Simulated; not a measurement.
## Te2Mo (model structure): second-harmonic generation and kin

Aim: the second-order susceptibility of Te2Mo (model structure), which has no centre of inversion. The structure is a model built here, which may or may not match a known phase.

Main program and level: unnamed code; DFT, PBE, plane-wave PAW, default files, scalar-relativistic, independent-particle optical response without local fields.

### Step 1. The structure

The cell holds 3 atoms: 2 Te and 1 Mo. Its edges and angles: a = 3.502 Å, b = 3.502 Å, c = 30.855 Å, α = 90.0°, β = 90.0°, γ = 120.0°. All W replaced by Mo in a single layer of Te2W. Vacuum lies along c. The height across the vacuum is the one that the program set for its solve, not the one typed.

### Step 2. Relaxation

Spectra hang on bond lengths, so the cell is first brought to its minimum.

This step: DFT, PBE, plane-wave PAW, default files, scalar-relativistic, relaxation.

File input.yaml:

```yaml
crystal:
  lattice:
    - [3.50206483, 0.0, 0.0]
    - [-1.75103241, 3.03287711, 0.0]
    - [0.0, 0.0, 19.58657358]
  atoms:
    - { symbol: Te, position: [0.0, 0.0, 0.59005189] }
    - { symbol: Te, position: [0.0, 0.0, 0.40994811] }
    - { symbol: Mo, position: [0.66666667, 0.33333333, 0.5] }
  periodic: [true, true, false]
kpoints:
  mp_grid: { grid: [9, 9, 1] }
scf:
  occupations: { method: fermi_dirac, width: 0.05 }
hamiltonian:
  xc: pbe
  pseudopotentials: { kind: paw }
output:
  forces: true
  stress: true
relax:
  f_tol: 0.02
  max_steps: 50
  cell: {}
```

Command:

```
$ dft run input.yaml --threads 4 --pin off --max-ram 8192MiB --backend cpu --events-out ev --progress --plain --runs-dir out
```

Numbers of over 12 decimals in the logs are rounded to 6 here.

Output:

```text
[...]
cell:  # Å, volume = 337.7944 Å³
    - [3.555466, -2.9307698456474147e-9, 0.0]
    - [-1.777733, 3.079124, 0.0]
    - [0.0, 0.0, 30.855232]
  atoms:
    - { symbol: Te, position: [-8.635067971604496e-17, 6.167905696957429e-17, 0.375973] }
    - { symbol: Te, position: [-8.635067971604496e-17, 6.167905696957429e-17, 0.258816] }
    - { symbol: Mo, position: [0.666667, 0.333333, 0.317395] }
[key lines of the parts left out:]
SCF converged after 7 iterations
Free energy (F): -18916.729457 eV
Fermi energy:    -4.330547 eV
P = ½ c Tr σ = -0.0080 N/m
```

The job ended after 12 s (4 threads of Intel Xeon Platinum 8375C at 2.90GHz (Ice Lake), shared host; peak memory 0.67 GiB; 39 s of CPU time).

With the open boundary the program solves in a cell lengthened to 30.9 Å along the normal; volumes below are of that cell.

Step by step:

| step | energy less that of the first step (eV) | largest force component (eV/Å) | volume (Å³) |
| --- | --- | --- | --- |
| 1 | 0.0000 | 0.9339 | 327.72 |
| 2 | 0.1708 | 1.5713 | 334.46 |
| 3 | -0.0712 | 0.1706 | 338.80 |
| 4 | -0.0737 | 0.0045 | 337.79 |
| 5* | -0.0741 | 0.0044 | 337.79 |

Relaxation steps marked * repeat the geometry before them on a plane-wave basis chosen anew for their cell, so energy and pressure can jump there. Relaxation step 2 was tried and not accepted.

Forces are held to the 12 operations that the run works with; a distortion that breaks them can't arise in this run.

| cell as run | before | after | change |
| --- | --- | --- | --- |
| a (Å) | 3.502 | 3.555 | +1.5 % |
| b (Å) | 3.502 | 3.555 | +1.5 % |

The atoms that moved most (Å, along periodic axes as changes of fractional coordinates times the final cell, across vacuum about the mean position):

| atom | dx | dy | dz | length |
| --- | --- | --- | --- | --- |
| Te2 | 0.000 | 0.000 | -0.044 | 0.044 |
| Te1 | 0.000 | 0.000 | 0.044 | 0.044 |

Final coordinates:

```cif
data_structure
_symmetry_space_group_name_H-M 'P 1'
_symmetry_Int_Tables_number 1
_cell_length_a 3.5555
_cell_length_b 3.5555
_cell_length_c 30.8552
_cell_angle_alpha 90.000
_cell_angle_beta 90.000
_cell_angle_gamma 120.000
_cell_volume 337.79
loop_
_atom_site_label
_atom_site_type_symbol
_atom_site_fract_x
_atom_site_fract_y
_atom_site_fract_z
_atom_site_occupancy
Te1 Te 0.00000 0.00000 0.37597 1
Te2 Te 0.00000 0.00000 0.25882 1
Mo3 Mo 0.66667 0.33333 0.31739 1
```

The relaxation ends with a largest force component of 0.0044 eV/Å.

### Step 3. Ground state and bands

The self-consistent density comes first; it also tells whether there is a gap, which decides the occupations and the need for a Drude term.

This step: DFT, PBE, plane-wave PAW, default files, scalar-relativistic, ground state.

File input.yaml:

```yaml
crystal:
  lattice:
    - [3.5554659682, -2.9e-09, 0.0]
    - [-1.7777329816, 3.0791238522, 0.0]
    - [0.0, 0.0, 18.61]
  atoms:
    - { symbol: Te, position: [0.0, 0.0, 0.5971223416] }
    - { symbol: Te, position: [0.0, 0.0, 0.4028776584] }
    - { symbol: Mo, position: [0.6666666667, 0.3333333333, 0.5] }
kpoints:
  mp_grid: { grid: [9, 9, 1] }
  band_path:
    path:
      - [0.0, 0.0, 0.0]
      - [0.5, 0.0, 0.0]
      - [0.33333333, 0.33333333, 0.0]
      - [0.0, 0.0, 0.0]
    npoints: 20
scf:
  occupations: { method: fermi_dirac, width: 0.05 }
  n_extra_bands: 7
hamiltonian:
  xc: pbe
  pseudopotentials: { kind: paw }
output:
  forces: true
  stress: true
  populations: true
  write_bands: true
  write_density: true
  write_potential: true
  elf: true
  volumetric_format: npy
```

Output:

```text
[...]
Crystal: 3 atoms, lattice volume = 203.737 Å³
Basis set: ecut = 420 eV, 3945 PW (Γ), exchange–correlation on 48×48×250 points (8 copies of the dense FFT grid, shifted against one another)
Bands: 30, of which v1, the nominal top of the filled ones, is band 23 counted from 1 (22 counted from 0)
[...]
k-points: 12 of 81 (time reversal used)
[...]
SCF 1 converged in 7 iterations: F = -18916.729456 eV  dr2 = 6.67e-8
[...]
SCF converged after 7 iterations
Free energy (F): -18916.729456 eV
[...]
Fermi energy:    1.992009 eV
[...]
```

The job ended after 3.8 s (4 threads; peak memory 0.65 GiB).

Numbers from this step:

| Property | Result |
| --- | --- |
| free energy | -18916.7295 eV |
| Fermi energy | 1.992 eV |
| gap by band count | 1.076 eV |
| electrons | 46 |
| symmetry operations | 12 |
| gap on the path | 1.076 eV |
| least direct gap on the path | 1.076 eV |

There is a gap, 1.08 eV on the path.

### Step 4. Spectrum

With the density converged, the vertical transitions are summed over the zone.

This step: DFT, PBE, plane-wave PAW, default files, scalar-relativistic, independent-particle optical response without local fields.

input.yaml, the sections that differ from step 3:

```yaml
kpoints:
  mp_grid: { grid: [9, 9, 1] }
scf:
  occupations: { method: fixed }
output:
  optics:
    e_range: [0, 12]
    de: 0.05
    sigma: 0.1
    nscf_kmesh: { grid: [15, 15, 1] }
    bands: { spectra_wanted_up_to: 12 }
# crystal, hamiltonian: as in step 3
```

Output:

```text
[...]
Crystal: 3 atoms, lattice volume = 203.737 Å³
Basis set: ecut = 420 eV, 3945 PW (Γ)
Bands: 28, of which v1, the nominal top of the filled ones, is band 23 counted from 1 (22 counted from 0)
Symmetry: 12 space group operations
[...]
k-points: 12 of 81 (time reversal used)
[...]
SCF iter   1: F=—  HF=-18916.722036 eV  |F-HF|=—  |Δ(HF+E_count)|=         —  Δρ=2.91e-3  dr2=6.09e-3  ethr=1.77e-3  ⟨swp⟩=6.0  Hψ=1291  notcnv=0  defer=35
[...]
SCF iter  10: F=-18916.729527 eV  HF=-18916.729527 eV  |F-HF|=2.18e-11  |Δ(HF+E_count)|=  4.00e-11  Δρ=5.12e-8  dr2=6.35e-12  ethr=1.00e-12  ⟨swp⟩=12.9  Hψ=1465  notcnv=0
SCF 1 converged in 10 iterations: F = -18916.729527 eV  dr2 = 6.35e-12
[...]
NSCF: frozen V_eff on 27 k-points
[...]
output.optics: what the bands over the 58 summed would add to eps1, eps2 and the energy-loss function is held between a lower and an upper bound (9 Lanczos steps). eps1, eps2 and their loss function (loss_summed_bands) are given on every row as the summed bands alone make them. Along an axis, on a row where the two bounds hold the loss function to about 1 % of the greater of itself and 0.5 % of |1/eps|, its cell (loss_completed) is given, with the completed eps1 and eps2 that it is formed of (a cell that is left empty reads nan in the table and null in the record). The two bounds hold it so along every axis on all 241 rows up to 12.000 eV. [rest of the remark cut]
SCF converged after 10 iterations
Free energy (F): -18916.729527 eV
[...]
Internal energy: -18916.729527 eV  (E = F + TS)
E sigma→0 (E₀):  -18916.729527 eV
Fermi energy:    1.452555 eV
[...]
--- Band table (eV; the first three rows and the last of 12) ---
  k-point 0: bands = [... 19 lower, -0.1865, 0.5801, 0.5801, 1.0041, 4.4910, 4.4910, 4.7617, 4.7617, ... 1 higher]
  k-point 1: bands = [... 19 lower, -0.0513, 0.3662, 0.6922, 0.9808, 3.9022, 3.9329, 4.4219, 4.6274, ... 1 higher]
  k-point 2: bands = [... 19 lower, -0.0956, 0.3124, 0.4304, 0.7718, 3.0473, 3.5823, 3.7482, 4.8688, ... 1 higher]
  k-point 11: bands = [... 19 lower, -1.4590, -1.4525, -0.2688, 1.4526, 2.5291, 3.3343, 3.9496, 5.4550, ... 1 higher]
```

The job ended after 18 s (4 threads; peak memory 1.2 GiB).

Numbers from this step:

| Quantity | Value |
| --- | --- |
| static polarisability along x | 10.97 Å |
| onset (0.5 % absorbance, or the direct gap if higher) | 1.077 eV |
| strongest absorbance peak | 4.893 eV |
| peak absorbance | 24.60 % |
| least direct gap on the mesh | 1.077 eV |
| bands summed | 58 |
| spectra valid up to | 16.55 eV |
| program's estimate of the k-sum error in Im epsilon | 0.12 % |
| electrons in the f-sum | 24.30 |

The absorbance of the free sheet, E ∥ x or y has structure finer than the step of the table below, so its rows give means over 0.5 eV, whole bins alone (the curve runs from 0 to 12 eV). Peaks (eV: height): 1.75: 18.8, 2.95: 22.4, 3.55: 22.6, 4.90: 24.6, 6.85: 8.29, 7.85: 14.8, 8.45: 21.6.

Absorbance of the free sheet, E ∥ x or y against photon energy; means over each step:

| photon energy (eV) | absorbance of the free sheet, E ∥ x or y (%) |
| --- | --- |
| 0.5 | 0 |
| 1.0 | 1.49 |
| 1.5 | 7.92 |
| 2.0 | 11.5 |
| 2.5 | 13.3 |
| 3.0 | 21.1 |
| 3.5 | 19.6 |
| 4.0 | 14.9 |
| 4.5 | 18.1 |
| 5.0 | 18.8 |
| 5.5 | 7.03 |
| 6.0 | 6.63 |
| 6.5 | 6.24 |
| 7.0 | 6.15 |
| 7.5 | 8.94 |
| 8.0 | 13.5 |
| 8.5 | 19.5 |
| 9.0 | 15.2 |
| 9.5 | 12.4 |
| 10.0 | 9.77 |
| 10.5 | 8.36 |
| 11.0 | 8.82 |
| 11.5 | 6.51 |

### Step 5. Second-order susceptibility

The static χ(2) follows from first-order wave functions by the 2n+1 theorem, local fields included.

This step: DFT, PBE, plane-wave PAW, default files, scalar-relativistic, static second-order response by perturbation theory.

input.yaml, the sections that differ from step 4:

```yaml
crystal:
  lattice:
    - [3.5554659682, -2.9e-09, 0.0]
    - [-1.7777329816, 3.0791238522, 0.0]
    - [0.0, 0.0, 18.61]
  atoms:
    - { symbol: Te, position: [0.0, 0.0, 0.5971223416] }
    - { symbol: Te, position: [0.0, 0.0, 0.4028776584] }
    - { symbol: Mo, position: [0.6666666667, 0.3333333333, 0.5] }
  periodic: [true, true, false]
dielectric:
  raman: true
# kpoints, scf, hamiltonian: as in step 4
# output: removed
```

Output:

```text
[...]
Crystal: 3 atoms, lattice volume = 339.705 Å³
Basis set: ecut = 420 eV, 6541 PW (Γ), exchange–correlation on 48×48×432 points (8 copies of the dense FFT grid, shifted against one another)
Bands: 28, of which v1, the nominal top of the filled ones, is band 23 counted from 1 (22 counted from 0)
[...]
k-points: 25 of 81 (irreducible under 2 space group operations, time reversal used)
[...]
SCF 1 converged in 9 iterations: F = -18916.729461 eV  dr2 = 4.48e-11
[...]
DFPT response loops at Γ: preconditioner auto → none (the input reference at scf.mixing.eps_inf says where Resta's filter doesn't serve); β = 0.50; Broyden in place of MSR1
[...]
Bands: 24, of which v1, the nominal top of the filled ones, is band 23 counted from 1 (22 counted from 0)
k-points: 136
[...]
SCF 1 converged in 7 iterations: F = -18916.716467 eV  dr2 = 5.48e-12
[...]
SCF converged after 9 iterations
Free energy (F): -18916.729461 eV
[...]
Fermi energy:    -4.870329 eV
[...]
ε∞ (high-frequency dielectric tensor):
[...]
α∞ (the layer's polarisability for a field applied outside it; Å, Gaussian; ε∞ is over the cell's 31.030 Å):
[...]
solved inside a basis spanned on kpoints, on 16×16×2 k-points transformed towards the longest dipole: ε∞ is read to err by 1.8e-2, Z* by 1.8e-2 e (field_mesh: kpoints solves on kpoints); Z* is corrected for what the basis lacks
[...]
```

Wall time 11 min (4 threads); peak memory 3.2 GiB.

This step gave:

```
largest chi(2) component at low energy : 55.61 nm pm/V
```

Static second-order susceptibility; symmetry ties some of these components together, cell value times cell height. Chi2, by row:

| component | χ(2) (nm·pm/V) |
| --- | --- |
| xxy | -55.61 |
| yyy | 55.61 |

### Step 6. Results

| Quantity | Value |
| --- | --- |
| gap on the path | 1.08 eV |
| least direct gap on the path | 1.08 eV |
| static polarisability along x | 11.0 Å |
| onset (0.5 % absorbance, or the direct gap if higher) | 1.08 eV |
| strongest absorbance peak | 4.89 eV |
| peak absorbance | 24.6 % |
| largest chi(2) component at low energy (second-order susceptibility) | 55.6 nm pm/V |

The largest component at low energy is 55.6 nm pm/V. In the base spectrum excitons and phonon-assisted transitions are missing, and so are local fields; PBE gaps are as a rule too small, which pulls the onset down and the polarisability up. In the base run ε includes the program's bounded estimate of what the bands above those summed add. Spin-orbit coupling is left out although heavy atoms are present. In the base run the cell is 18.6 Å high, and the in-plane polarisability is (ε − 1) times that height over 4π; a run in another cell uses its own height.

[Logs are printed without paths, hosts, clocks, repeated set-up lines and the standing remarks that a program may print on its own settings, such as how far it seeks lower states.]

[Hosts, paths, dates, database ids (printed as entryN), source tags and the programs' standing remarks are cut or masked in the printed files.]
